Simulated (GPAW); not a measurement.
# CrB2: which magnetic order is lowest, part 2 of 2

Does CrB2 prefer parallel or opposed moments, or none?

GPAW 26.7.0; PBE; plane waves with GPAW's PAW setups, scalar-relativistic.

So far, largest spin moment in the augmentation sphere (μB): step 2 (run 1 (ferro +)) 1.32; step 3 (run 2 (antiferro q=(0,1/2,0) +-)) 1.37; step 4 (start 3: antiferro q=(0,1/2,1/2) +-) 1.50.

### Step 5. Start 4: antiferro q=(0,0,1/2) +-

Another pattern of signs weighs the neighbour shells otherwise.

The cell is doubled to 6 atoms to hold this order. Its mesh is chosen so that both cells sample the same points.

order4.py reads:

```python
import json
import numpy as np
from ase import Atoms
from ase.parallel import paropen, parprint
from gpaw import GPAW

atoms = Atoms(['Cr', 'Cr', 'B', 'B', 'B', 'B'],
    cell=[[2.97, 0.0, 0.0],
         [-1.485, 2.57209545, 0.0],
         [0.0, 0.0, 6.14]],
    scaled_positions=[[0.0, 0.0, 0.0],
         [0.0, 0.0, 0.5],
         [0.33333333, 0.66666667, 0.25],
         [0.33333333, 0.66666667, 0.75],
         [0.66666667, 0.33333333, 0.25],
         [0.66666667, 0.33333333, 0.75]],
    pbc=True,
    magmoms=[2.5, -2.5, 0.0, 0.0, 0.0, 0.0])
atoms.calc = GPAW(mode={'name': 'pw', 'ecut': 700},
    xc='PBE',
    kpts={'size': (14, 14, 6), 'gamma': True},
    occupations={'name': 'fermi-dirac', 'width': 0.05},
    convergence={'density': 1e-05, 'energy': 1e-05},
    maxiter=200,
    txt='order4.txt')
e = atoms.get_potential_energy(force_consistent=True)
res = {'free_energy': e, 'energy_sigma0': atoms.get_potential_energy(), 'fermi_energy': atoms.calc.get_fermi_level()}
res['moments'] = atoms.get_magnetic_moments().tolist()
res['total'] = atoms.get_magnetic_moment()
parprint('site moments (muB):', np.round(res['moments'], 3))
parprint(f"total moment: {res['total']:.3f} muB")
parprint(f'free energy: {e:.6f} eV')
atoms.calc.write('order4.gpw')
with paropen('results.json', 'w') as f:
    json.dump(res, f)
```

Command:

```console
> OMP_NUM_THREADS=1 mpirun -n 4 gpaw python order4.py > order4.log
```

Numbers of over 12 decimals in the logs are rounded to 6 here.

What it wrote:

```text
site moments (muB): [ 1.52 -1.52 -0.   -0.   -0.   -0.  ]
total moment: 0.000 muB
free energy: -47.637076 eV

--- order4.txt ---
Input parameters:
  mode=PW(ecut=700),
  convergence={'density': 1e-05, 'energy': 1e-05},
  kpts=MonkhorstPack(size=(14, 14, 6), gamma=True),
  maxiter=200,
  occupations=Occupations(name='fermi-dirac', width=0.05),
  xc=XC(name='PBE')

Diagonalizing LCAO Hamiltonian
[...]
|          7 |        10.147 |     1.000 |        10.147 |     1.000 |
|          8 |        10.147 |     1.000 |        10.147 |     1.000 |
[...]
|         15 |        12.275 |     0.001 |        12.275 |     0.001 |
|         16 |        14.519 |     0.000 |        14.519 |     0.000 |
|         17 |        14.519 |     0.000 |        14.519 |     0.000 |
|         18 |        17.309 |     0.000 |        17.309 |     0.000 |

No gap
No difference between direct/indirect transitions

[key lines of the parts left out:]
Free energy:     -47.637076
Converged in 17 steps
dipole moment: (-7.255858, -12.567515, -15.000293)  # |e|*Ang
Fermi level: 11.916
```

Run time: 41 s. Hardware: 4 MPI ranks of Arm Neoverse V2, shared host; peak memory 0.92 GiB.

Numbers from this step:

| Item | Value |
| --- | --- |
| magnetization | 0 μB |
| final state | antiferromagnetic |
| largest moment | 1.520 μB |

It lies 25.4 meV a seeded atom over the first start, and its largest moment is 1.52 μB against 1.32 μB.

### Step 6. Order 5, typed as no spin polarisation

A run without seeds gives the energy of the state without moments.

nospin.py reads:

```python
import json
import numpy as np
from ase import Atoms
from ase.parallel import paropen, parprint
from gpaw import GPAW

atoms = Atoms(['Cr', 'B', 'B'],
    cell=[[2.97, 0.0, 0.0],
         [-1.485, 2.57209545, 0.0],
         [0.0, 0.0, 3.07]],
    scaled_positions=[[0.0, 0.0, 0.0],
         [0.33333333, 0.66666667, 0.5],
         [0.66666667, 0.33333333, 0.5]],
    pbc=True)
atoms.calc = GPAW(mode={'name': 'pw', 'ecut': 700},
    xc='PBE',
    kpts={'size': (14, 14, 12), 'gamma': True},
    occupations={'name': 'fermi-dirac', 'width': 0.05},
    convergence={'density': 1e-05, 'energy': 1e-05},
    maxiter=200,
    txt='nospin.txt')
e = atoms.get_potential_energy(force_consistent=True)
res = {'free_energy': e, 'energy_sigma0': atoms.get_potential_energy(), 'fermi_energy': atoms.calc.get_fermi_level()}
parprint(f'free energy: {e:.6f} eV')
atoms.calc.write('nospin.gpw')
with paropen('results.json', 'w') as f:
    json.dump(res, f)
```

Command:

```console
> OMP_NUM_THREADS=1 mpirun -n 4 gpaw python nospin.py > nospin.log
```

What it wrote:

```text
free energy: -23.753452 eV

--- nospin.txt ---
Input parameters:
  mode=PW(ecut=700),
  convergence={'density': 1e-05, 'energy': 1e-05},
  kpts=MonkhorstPack(size=(14, 14, 12), gamma=True),
  maxiter=200,
  occupations=Occupations(name='fermi-dirac', width=0.05),
  xc=XC(name='PBE')

Diagonalizing LCAO Hamiltonian
Converting LCAO to pw mode

        B
           B

       Cr

Atoms  # Å, Bohr magnetons
[...]
|------------|---------------|-----------|
|          0 |        -2.701 |     2.000 |
|          1 |         8.378 |     2.000 |
|          2 |         8.378 |     2.000 |
|          3 |         8.801 |     2.000 |
|          4 |         9.252 |     2.000 |
[...]
|          8 |        14.290 |     0.000 |
|          9 |        17.293 |     0.000 |
|         10 |        17.293 |     0.000 |
|         11 |        19.320 |     0.000 |

No gap
No difference between direct/indirect transitions

[key lines of the parts left out:]
Free energy:     -23.753452
Converged in 13 steps
dipole moment: (-3.640324, -6.305227, -7.525788)  # |e|*Ang
Fermi level: 12.102
```

Wall time 10 s (4 MPI ranks); peak memory 0.68 GiB.

This step gave:

- final state: non-magnetic (no spin polarisation)

It lies 90.5 meV a seeded atom over the first start.

### Step 7. The states side by side

These are free energies at a smearing of 0.05 eV, so its entropy term is in the differences. They are divided by the number of seeded atoms, so that cells of unlike size compare. Wavevectors q in the names are fractions of the reciprocal vectors of the first run's cell.

Orders:

```tsv
start	final state	typed order kept	energy over the lowest (meV a seeded atom)	largest site moment (μB)	net moment (μB a primitive cell)	mesh matched	CPU time (s)
ferro +	ferromagnetic	yes	43.47	1.324	1.34	yes	84.41
antiferro q=(0,1/2,0) +-	antiferromagnetic	yes	0	1.37	0	yes	499.9
antiferro q=(0,1/2,1/2) +-	antiferromagnetic	yes	49.59	1.499	0	no	1747
antiferro q=(0,0,1/2) +-	antiferromagnetic	yes	68.85	1.52	0	yes	163
no spin polarisation	non-magnetic	-	133.9	0	0	yes	40.43
```

### Step 8. Outcome

```json
{"lowest state found": "antiferromagnetic (typed antiferro q=(0,1/2,0) +-)", "largest site moment": "1.37 μB", "next state": "ferromagnetic, 43.5 meV a seeded atom higher", "energy gained by spin polarisation": "134 meV a seeded atom"}
```

**Reading.** The lowest state found is antiferromagnetic, reached from the start antiferro q=(0,1/2,0) +-, with moments up to 1.37 μB. The next state costs 43 meV a seeded atom. 1 run used a mesh that is not equivalent to the first; such rows stand in the table but are not ranked, since the mesh alone shifts their energies. The k meshes of the cells are not all equivalent, which blurs small differences. Only 5 starts are shown; other collinear patterns, canted and longer-period orders are not.

[Logs and program files are shortened in this print: banners, set-up blocks, solver, clock and traceback lines can be left out without a mark of their own.]

[Logs are printed without paths, hosts, clocks, repeated set-up lines and the standing remarks that a program may print on its own settings, such as how far it seeks lower states.]

[Hosts, paths, dates, database ids (printed as entryN), source tags and the programs' standing remarks are cut or masked in the printed files.]

[Where a cell is said to come from a database of computed structures, the database is the Materials Project.]
